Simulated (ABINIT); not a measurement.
# Al2O3 (R-3): making up for missing bands

Can a closure trick stand in for empty bands in GW on Al2O3 (R-3)?

Program: ABINIT 10.8.3. Level of theory: LDA and many-body steps on it, plane waves. Results are calculated unless marked as measured.

## Step 1: Starting point

The structure is trigonal, space group R-3 (No. 148). Conventional cell: a = 4.798 Å, b = 4.798 Å, c = 13.388 Å, α = 90.00°, β = 90.00°, γ = 120.00°. Nearest to Al lie 6 O at 1.91 Å. Al has 6 O at 1.92 Å nearest. Nearest to Al lie 6 O at 1.83 to 2.00 Å. O has 4 Al at 1.83 to 2.00 Å nearest. Farther neighbours and most contacts between anions are not listed.

The cell and positions are those that the Materials Project relaxed with its own functionals (PBE, PBE+U or r2SCAN), kept fixed. This is not the form that Al2O3 usually takes at ambient conditions.

## Step 2: Empty states on the mesh, 2×2×2 mesh, 99 bands

This step: ABINIT 10.8.3; DFT, LDA, plane waves, norm-conserving pseudopotentials.

The sums over transitions need many empty states on a uniform mesh; this step solves for them.

The input, run.abi:

```
acell 3*1.0 Angstrom
rprim 
  2.398800013908 1.384947833785 4.462708699993
  -2.398800013908 1.384947833785 4.462708699993
  0.000000000000 -2.769895667501 4.462708700014
ntypat 2
znucl 13 8
natom 10
typat 1 1 1 1 2 2 2 2 2 2
xred 
  0.000000000000 0.000000000000 0.000000000000
  0.500000000000 0.500000000000 0.500000000000
  0.693198150000 0.693198150000 0.693198150000
  0.306801850000 0.306801850000 0.306801850000
  0.396037710000 0.107972520000 0.720361470000
  0.892027480000 0.279638530000 0.603962290000
  0.279638530000 0.603962290000 0.892027480000
  0.720361470000 0.396037710000 0.107972520000
  0.107972520000 0.720361470000 0.396037710000
  0.603962290000 0.892027480000 0.279638530000
pp_dirpath "pseudos"
pseudos "Al.upf, O.upf"
ecut 36
ngkpt 2 2 2
nshiftk 1
shiftk 0 0 0
kptopt 1
chksymbreak 0
iscf -2
irdden 1
istwfk *1
nband 99
nbdbuf 8
tolwfr 1e-09
nstep 60
prtvol 0
indata_prefix "in"
outdata_prefix "out"
tmpdata_prefix "tmp"
```

Command:

```console
$ OMP_NUM_THREADS=1 mpirun -n 4 abinit run.abi > log
```

Numbers of over 12 decimals in the logs are rounded to 6 here.

Log:

```text
.Version 10.8.3 of ABINIT. v10.8.2 released Aug 2026.

 Symmetries : space group R-3 (#148); Bravais hR (rhombohedral)
[... echo of the input left out ...]
== DATASET  1 ==================================================================
-   mpi_nproc: 4, omp_nthreads: 1 (-1 if OMP is not activated)

--- !DatasetInfo
iteration_state: {dtset: 1, }
dimensions: {natom: 10, nkpt: 4, mband: 99, nsppol: 1, nspinor: 1, nspden: 1, mpw: 6226, }
cutoff_energies: {ecut:  36.0, pawecutdg:  -1.0, }
[...]
1.55261    1.56839    1.56839    1.62359    1.64654    1.64654    1.66325    1.67689
   1.70927    1.70927    1.73386    1.74477    1.74830    1.74830    1.76332    1.76332
   1.79601    1.81903    1.81903
 prteigrs : prtvol=0 or 1, do not print more k-points.

== END DATASET(S) ==============================================================
================================================================================

 -outvars: echo values of variables after computation  --------
            nband          99
             nkpt           4
          spgroup         148
 [... the other variables as echoed above ...]

 Calculation completed.
```

Run time: 37 s. Hardware: 4 MPI ranks of Arm Neoverse N1, shared host; peak memory 0.35 GiB; 2.4 min of CPU time.

This step gave:

| Quantity | Value |
| --- | --- |
| gap | 6.045 eV |
| k of the valence top | 0, 0, 0 |
| k of the conduction bottom | 0, 0, 0 |
| least direct gap | 6.045 eV |
| k points computed | 4 |
| lowest point of the top converged band, above the valence top | 41.36 eV |

On this mesh the gap is 6.045 eV.

The density comes from a self-consistent run that is not shown.

## Step 3: Screening, 2×2×2 mesh, 91 bands, screening to 122.5 eV

The RPA dielectric matrix is built and inverted for each q.

This step: RPA screening on LDA, plane waves, norm-conserving pseudopotentials.

run.abi: that of step 2 with these lines changed.

```diff
@@ -28,10 +28,11 @@
 chksymbreak 0
-iscf -2
-irdden 1
 istwfk *1
-nband 99
-nbdbuf 8
-tolwfr 1e-09
-nstep 60
-prtvol 0
+occopt 1
+irdwfk 1
+optdriver 3
+nband 91
+ecuteps 4.5
+inclvkb 2
+awtr 1
+symchi 1
 indata_prefix "in"
```

Log:

```text
.Version 10.8.3 of ABINIT. v10.8.2 released Aug 2026.

 Symmetries : space group R-3 (#148); Bravais hR (rhombohedral)
[... echo of the input left out ...]
== DATASET  1 ==================================================================
-   mpi_nproc: 4, omp_nthreads: 1 (-1 if OMP is not activated)

--- !DatasetInfo
iteration_state: {dtset: 1, }
dimensions: {natom: 10, nkpt: 4, mband: 91, nsppol: 1, nspinor: 1, nspden: 1, mpw: 6226, }
cutoff_energies: {ecut:  36.0, pawecutdg:  -1.0, }
electrons: {nelect:   4.80000000E+01, charge:   0.00000000E+00, occopt:   1.00000000E+00, tsmear:   1.00000000E-02, }

 SCREENING: Calculation of the susceptibility and dielectric matrices

 Based on a program developped by R.W. Godby, V. Olevano, G. Onida, and L. Reining.
 Incorporated in ABINIT by V. Olevano, G.-M. Rignanese, and M. Torrent.
.Using double precision arithmetic ; gwpc =  8

[... cell and pseudopotentials left out ...]
--------------------------------------------------------------------------------

 ==== K-mesh for the wavefunctions ====
 Number of points in the irreducible wedge :     4
[... list of points left out ...]
 Together with  6 symmetry operations and time-reversal symmetry
 yields     8 points in the full Brillouin Zone.

 ==== Q-mesh for the screening function ====
 Number of points in the irreducible wedge :     4
[... list of points left out ...]
 Together with  6 symmetry operations and time-reversal symmetry
 yields     8 points in the full Brillouin Zone.

 setmesh: FFT mesh size selected  =    40x   40x   40
          total number of points  =        64000

 vcoul_init : cutoff-mode = AUXILIARY_FUNCTION
 q-points for optical limit:   1
     1)      0.000010    0.000020    0.000030

- screening: taking advantage of time-reversal symmetry
- Maximum band index for partially occupied states nbvw = 24
- Remaining bands to be divided among processors   nbcw = 67
- Number of bands treated by each node ~16

 Number of electrons calculated from density =   48.0000; Expected =   48.0000
 average of density, n =  0.079959
 r_s =    1.4400
 omega_plasma =   27.2765 [eV]

 calculating chi0 at frequencies [eV] :
  1    0.000000E+00    0.000000E+00
  2    0.000000E+00    2.727654E+01

--------------------------------------------------------------------------------
  q-point number  1        q = ( 0.000000, 0.000000, 0.000000) [r.l.u.]
--------------------------------------------------------------------------------
[... chi0 elements left out ...]
 For q-point:  0.000010 0.000020 0.000030
  dielectric constant =   3.0260
  dielectric constant without local fields =   3.2646

  Average fulfillment of the sum rule on Im[epsilon] for q-point    1 :     43.42  [%]
[... wings left out ...]
  q-point number  2        q = ( 0.500000, 0.000000, 0.000000) [r.l.u.]
--------------------------------------------------------------------------------
[... chi0 elements left out ...]
  Average fulfillment of the sum rule on Im[epsilon] for q-point    2 :     51.18  [%]

 [... 2 further q-points ...]
```

The job ended after 42 s (4 MPI ranks; peak memory 1.2 GiB; 2.8 min of CPU time).

Numbers from this step:

```yaml
eps_infinity_with_local_fields_on_this_mesh_along_the_program_s_q_direction: 3.026
the_same_without_local_fields: 3.265
plasma_frequency: 27.28 eV
plane_waves_in_the_screening_matrix: 285
```

Local fields lower ε∞ by 7 %. On a Γ-centred mesh this coarse the value itself is usually too large, while a short band sum pulls it down.

## Step 4: 91 bands

The self-energy is evaluated for the states that the input lists, and the levels follow from it, in one-shot runs by the linearised quasiparticle equation.

This step: G0W0 on LDA, plane waves, norm-conserving pseudopotentials.

run.abi: that of step 3 with these lines changed.

```diff
@@ -31,8 +31,15 @@
 irdwfk 1
-optdriver 3
+optdriver 4
 nband 91
+gwcalctyp 0
+ecutsigx 36
+symsigma 1
+nkptgw 1
+kptgw 
+  0.0000000000 0.0000000000 0.0000000000
+bdgw 
+  23 26
 ecuteps 4.5
-inclvkb 2
-awtr 1
-symchi 1
+irdscr 1
+ppmodel 1
 indata_prefix "in"
```

Log:

```text
.Version 10.8.3 of ABINIT. v10.8.2 released Aug 2026.

 Symmetries : space group R-3 (#148); Bravais hR (rhombohedral)
[... echo of the input left out ...]
== DATASET  1 ==================================================================
-   mpi_nproc: 4, omp_nthreads: 1 (-1 if OMP is not activated)

--- !DatasetInfo
iteration_state: {dtset: 1, }
dimensions: {natom: 10, nkpt: 4, mband: 91, nsppol: 1, nspinor: 1, nspden: 1, mpw: 6226, }
cutoff_energies: {ecut:  36.0, pawecutdg:  -1.0, }
electrons: {nelect:   4.80000000E+01, charge:   0.00000000E+00, occopt:   1.00000000E+00, tsmear:   1.00000000E-02, }

 SIGMA: Calculation of the GW corrections

 Based on a program developped by R.W. Godby, V. Olevano, G. Onida, and L. Reining.
 Incorporated in ABINIT by V. Olevano, G.-M. Rignanese, and M. Torrent.
.Using double precision arithmetic ; gwpc =  8

[... cell and pseudopotentials left out ...]
--------------------------------------------------------------------------------

 ==== K-mesh for the wavefunctions ====
 Number of points in the irreducible wedge :     4
[... list of points left out ...]
 Together with  6 symmetry operations and time-reversal symmetry
 yields     8 points in the full Brillouin Zone.

 ==== Q-mesh for screening function ====
 Number of points in the irreducible wedge :     4
[... list of points left out ...]
 Together with  6 symmetry operations and time-reversal symmetry
 yields     8 points in the full Brillouin Zone.

 vcoul_init : cutoff-mode = AUXILIARY_FUNCTION
 q-points for optical limit:   1
     1)      0.000010    0.000020    0.000030
 setmesh: FFT mesh size selected  =    54x   54x   54
          total number of points  =       157464

 Number of electrons calculated from density =   48.0000; Expected =   48.0000
 average of density, n =  0.079959
 r_s =    1.4400
 omega_plasma =   27.2765 [eV]

 === KS Band Gaps ===
  >>>> For spin  1
   Minimum direct gap =   6.0449 [eV], located at k-point      :   0.0000  0.0000  0.0000
   Fundamental gap    =   6.0449 [eV], Top of valence bands at :   0.0000  0.0000  0.0000
                                       Bottom of conduction at :   0.0000  0.0000  0.0000
 SIGMA fundamental parameters:
 PLASMON POLE MODEL  1
 number of plane-waves for SigmaX                 6209
 number of plane-waves for SigmaC and W            285
 number of plane-waves for wavefunctions          6209
 number of bands                                    91
 number of independent spin polarizations            1
 number of spinorial components                      1
 number of k-points in IBZ                           4
 number of q-points in IBZ                           4
 number of symmetry operations                       6
 number of k-points in BZ                            8
 number of q-points in BZ                            8
 number of frequencies for dSigma/dE                 9
 frequency step for dSigma/dE [eV]                0.25
 number of omega for Sigma on real axis              0
 max omega for Sigma on real axis  [eV]           0.00
 zcut for avoiding poles [eV]                     0.10

 EPSILON^-1 parameters (SCR file):
 dimension of the eps^-1 matrix on file            285
 dimension of the eps^-1 matrix used               285
 number of plane-waves for wavefunctions          6209
 number of bands                                    91
 number of q-points in IBZ                           4
 number of frequencies                               2
 number of real frequencies                          1
 number of imag frequencies                          1

 matrix elements of self-energy operator (all in [eV])

 Perturbative Calculation

--- !SelfEnergy_ee
iteration_state: {dtset: 1, }
kpoint     : [   0.000,    0.000,    0.000, ]
spin       : 1
KS_gap     :    6.045
QP_gap     :    8.475
Delta_QP_KS:    2.431
data: !SigmaeeData |
     Band     E0 <VxcDFT>   SigX SigC(E0)      Z dSigC/dE  Sig(E)    E-E0       E
       23   4.754 -20.034 -25.114   4.405   0.820  -0.219 -20.588  -0.554   4.200
       24   4.754 -20.034 -25.114   4.405   0.820  -0.219 -20.588  -0.554   4.200
       25  10.799 -13.603  -8.392  -3.027   0.859  -0.164 -11.727   1.876  12.676
       26  13.646 -11.983  -6.257  -3.318   0.864  -0.158  -9.904   2.079  15.725

== END DATASET(S) ==============================================================
================================================================================

 -outvars: echo values of variables after computation  --------
           etotal      0.0000000000E+00
            nband          91
             nkpt           4
          spgroup         148
 [... the other variables as echoed above ...]

 Calculation completed.
```

Wall time 6.5 s (4 MPI ranks); peak memory 0.78 GiB; 25 s of CPU time.

This step gave:

```
G0W0 gap on the points computed              : 8.476 eV
starting gap on the mesh                     : 6.045 eV
k of the valence top                         : 0, 0, 0
k of the conduction bottom                   : 0, 0, 0
Z at the valence top                         : 0.82
Z at the conduction bottom                   : 0.859
least direct G0W0 gap on the computed points : 8.476 eV
```

The gap on the mesh goes from 6.04 eV to 8.48 eV, a correction of +2.43 eV.

## Step 5: Screening, 2×2×2 mesh, 32 bands, screening to 122.5 eV

This step: RPA screening on LDA, plane waves, norm-conserving pseudopotentials.

run.abi: that of step 4 with these lines changed.

```diff
@@ -31,15 +31,8 @@
 irdwfk 1
-optdriver 4
-nband 91
-gwcalctyp 0
-ecutsigx 36
-symsigma 1
-nkptgw 1
-kptgw 
-  0.0000000000 0.0000000000 0.0000000000
-bdgw 
-  23 26
+optdriver 3
+nband 32
 ecuteps 4.5
-irdscr 1
-ppmodel 1
+inclvkb 2
+awtr 1
+symchi 1
 indata_prefix "in"
```

Log:

```text
.Version 10.8.3 of ABINIT. v10.8.2 released Aug 2026.

 Symmetries : space group R-3 (#148); Bravais hR (rhombohedral)
[... echo of the input left out ...]
== DATASET  1 ==================================================================
-   mpi_nproc: 4, omp_nthreads: 1 (-1 if OMP is not activated)

--- !DatasetInfo
iteration_state: {dtset: 1, }
dimensions: {natom: 10, nkpt: 4, mband: 32, nsppol: 1, nspinor: 1, nspden: 1, mpw: 6226, }
cutoff_energies: {ecut:  36.0, pawecutdg:  -1.0, }
electrons: {nelect:   4.80000000E+01, charge:   0.00000000E+00, occopt:   1.00000000E+00, tsmear:   1.00000000E-02, }

 SCREENING: Calculation of the susceptibility and dielectric matrices

 Based on a program developped by R.W. Godby, V. Olevano, G. Onida, and L. Reining.
 Incorporated in ABINIT by V. Olevano, G.-M. Rignanese, and M. Torrent.
.Using double precision arithmetic ; gwpc =  8

[... cell and pseudopotentials left out ...]
--------------------------------------------------------------------------------

 ==== K-mesh for the wavefunctions ====
 Number of points in the irreducible wedge :     4
[... list of points left out ...]
 Together with  6 symmetry operations and time-reversal symmetry
 yields     8 points in the full Brillouin Zone.

 ==== Q-mesh for the screening function ====
 Number of points in the irreducible wedge :     4
[... list of points left out ...]
 Together with  6 symmetry operations and time-reversal symmetry
 yields     8 points in the full Brillouin Zone.

 setmesh: FFT mesh size selected  =    40x   40x   40
          total number of points  =        64000

 vcoul_init : cutoff-mode = AUXILIARY_FUNCTION
 q-points for optical limit:   1
     1)      0.000010    0.000020    0.000030

- screening: taking advantage of time-reversal symmetry
- Maximum band index for partially occupied states nbvw = 24
- Remaining bands to be divided among processors   nbcw = 8
- Number of bands treated by each node ~2

 Number of electrons calculated from density =   48.0000; Expected =   48.0000
 average of density, n =  0.079959
 r_s =    1.4400
 omega_plasma =   27.2765 [eV]

 calculating chi0 at frequencies [eV] :
  1    0.000000E+00    0.000000E+00
  2    0.000000E+00    2.727654E+01

--------------------------------------------------------------------------------
  q-point number  1        q = ( 0.000000, 0.000000, 0.000000) [r.l.u.]
--------------------------------------------------------------------------------
[... chi0 elements left out ...]
 For q-point:  0.000010 0.000020 0.000030
  dielectric constant =   2.3173
  dielectric constant without local fields =   2.3925

  Average fulfillment of the sum rule on Im[epsilon] for q-point    1 :      7.27  [%]
[... wings left out ...]
  q-point number  2        q = ( 0.500000, 0.000000, 0.000000) [r.l.u.]
--------------------------------------------------------------------------------
[... chi0 elements left out ...]
  Average fulfillment of the sum rule on Im[epsilon] for q-point    2 :     12.74  [%]

 [... 2 further q-points ...]
```

It took 8.7 s on 4 MPI ranks; peak memory 0.96 GiB.

Numbers from this step:

```
ε∞ with local fields, on this mesh, along the program's q direction : 2.317
the same without local fields                                       : 2.393
plasma frequency                                                    : 27.28 eV
plane waves in the screening matrix                                 : 285
```

(Continued in part 2 of 2.)

[Paths, hosts, dates, memory and timing lines, banners, echoed tables and standing remarks are left out of the program output.]

[Logs are printed without paths, hosts, clocks, repeated set-up lines and the standing remarks that a program may print on its own settings, such as how far it seeks lower states.]

[Runs of the session that timed out or met a known fault of the program may be left out.]

[Hosts, paths, dates, database ids (printed as entryN), source tags and the programs' standing remarks are cut or masked in the printed files.]

[G0W0 gaps are taken among the corrected bands and points alone; a level outside them can change the order at an edge.]

[Where the unnamed code stands beside ABINIT at settings called matched, ABINIT's density can come from a denser mesh and the files from another edition; pairs whose starting gaps differed by over 0.03 eV were left out, so agreement reads better than it is.]
